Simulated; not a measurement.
# TaNi3: intrinsic spin Hall effect

Aim: the intrinsic spin Hall conductivity of TaNi3 and its change with filling.

Method: LDA, plane waves, spinors with spin–orbit coupling; Wannier interpolation on the program's states.

## 1. The starting structure

It takes space group I4/mmm (No. 139, tetragonal). Conventional cell: a = 3.627 Å, b = 3.627 Å, c = 7.455 Å, α = 90.00°, β = 90.00°, γ = 90.00°. Ta has 12 Ni at 2.56 to 2.60 Å nearest. Nearest to Ni lie 8 Ni at 2.56 to 2.60 Å and 4 Ta at 2.60 Å. Nearest to Ni lie 4 Ta at 2.56 Å and 8 Ni at 2.60 Å. Farther neighbours are not listed.

The cell is taken from the Crystallography Open Database. 

## 2. SCF on spinors

Without spin–orbit coupling the anomalous Hall conductivity of a collinear magnet vanishes, so the run uses two-component states. It also sets the energy scale for the windows of the Wannier step. With the coupling on, the direction of the moments lowers the symmetry and decides which components may be finite. A path through the zone is solved too, as a test for the model.

Starting order: parallel moments, majority spin along (0.00, 0.00, 1.00).

Contents of input.yaml:

```yaml
crystal:
  lattice:
    - [-1.8135, 1.8135, 3.7275]
    - [1.8135, -1.8135, 3.7275]
    - [1.8135, 1.8135, -3.7275]
  atoms:
    - { symbol: Ta, position: [0.0, 0.0, 0.0] }
    - { symbol: Ni, position: [0.75, 0.25, 0.5], spin: 1.0, spin_axis: [0.0, 0.0, 1.0] }
    - { symbol: Ni, position: [0.25, 0.75, 0.5], spin: 1.0, spin_axis: [0.0, 0.0, 1.0] }
    - { symbol: Ni, position: [0.5, 0.5, 0.0], spin: 1.0, spin_axis: [0.0, 0.0, 1.0] }
kpoints:
  mp_grid: { grid: [7, 7, 7] }
  band_path:
    path:
      - [0.0, 0.0, 0.0]
      - [0.0, 0.0, 0.5]
      - [0.25, 0.25, 0.25]
      - [0.0, 0.5, 0.0]
      - [0.0, 0.0, 0.0]
      - [0.5, 0.5, -0.5]
    npoints: 15
scf:
  occupations: { method: fermi_dirac, width: 0.05 }
  n_extra_bands: 39
  max_iter: 120
hamiltonian:
  xc: lda
  pseudopotentials: { kind: nc_fr }
magnetization:
  noncollinear: true
  spin_orbit: true
basis:
  ecutwfc: 930.0
output:
  write_bands: true
  eigenvalues: true
checkpoint:
  write: ck
```

Started as:

```sh
$ dft run input.yaml --threads 2 --pin off --max-ram 5120MiB --backend cpu --events-out ev --progress --plain --runs-dir out
```

Output:

```text
Error: no pseudopotential record for Ta at <dir> Nothing was run.
  By this build's list the table `kind: nc_fr`, `accuracy: standard` of `hamiltonian.pseudopotentials` has no Ta in this build's library.
Fix: name a record of your own for Ta alone.
  For LDA this build's library has no other record for Ta that a `kind: nc_fr` deck can take. What follows is what a deck of another `kind` or functional would find; either is another calculation.
  For LDA it has Ta in tables that a scalar-relativistic kind selects in `hamiltonian.pseudopotentials`:
    kind: nc       accuracy: standard or stringent
    kind: paw      source: jth
  For PBE (`xc_functional: pbe` under `hamiltonian.pseudopotentials`) it has Ta under
    kind: nc_fr    accuracy: standard or stringent
    kind: paw_fr   source: dft (records made by j only under `magnetization.spin_orbit: true`) (the limits of `source: dft`: that key's Limitations)
  For PBEsol (`xc_functional: pbesol` under `hamiltonian.pseudopotentials`) it has Ta under
    kind: nc_fr    accuracy: standard or stringent
  To change Ta alone, name a record of the deck's `kind` under `hamiltonian.pseudopotentials.paw`, as `Ta: <path>` (`python -m dft.pseudopotential add <file.upf> <file.paw>` makes one from a UPF file).
  `python` is the interpreter of the environment that holds the engine's wheel, or a checkout's `.venv/bin/python`.
```

The job ended after 0.04 s (2 threads of Intel Xeon 6975P-C (Granite Rapids), shared host; peak memory 0.093 GiB).

The run ended with an error.

The program's message: “Error: no pseudopotential record for Ta at <dir> Nothing was run.”

## 3. Outcome

* Hall conductivities: none obtained

**Reading.** The self-consistent run ended with an error, so no Wannier model was built.

[Logs and program files are shortened in this print: banners, set-up blocks, solver, clock and traceback lines can be left out without a mark of their own.]

[Logs are printed without paths, hosts, clocks, repeated set-up lines and the standing remarks that a program may print on its own settings, such as how far it seeks lower states.]

[Hosts, paths, dates, database ids (printed as entryN), source tags and the programs' standing remarks are cut or masked in the printed files.]

[Where a cell is said to come from a database of computed structures, the database is the Materials Project.]

[Lattice constants of own cells that a recipe calls measured were typed without a cited source.]
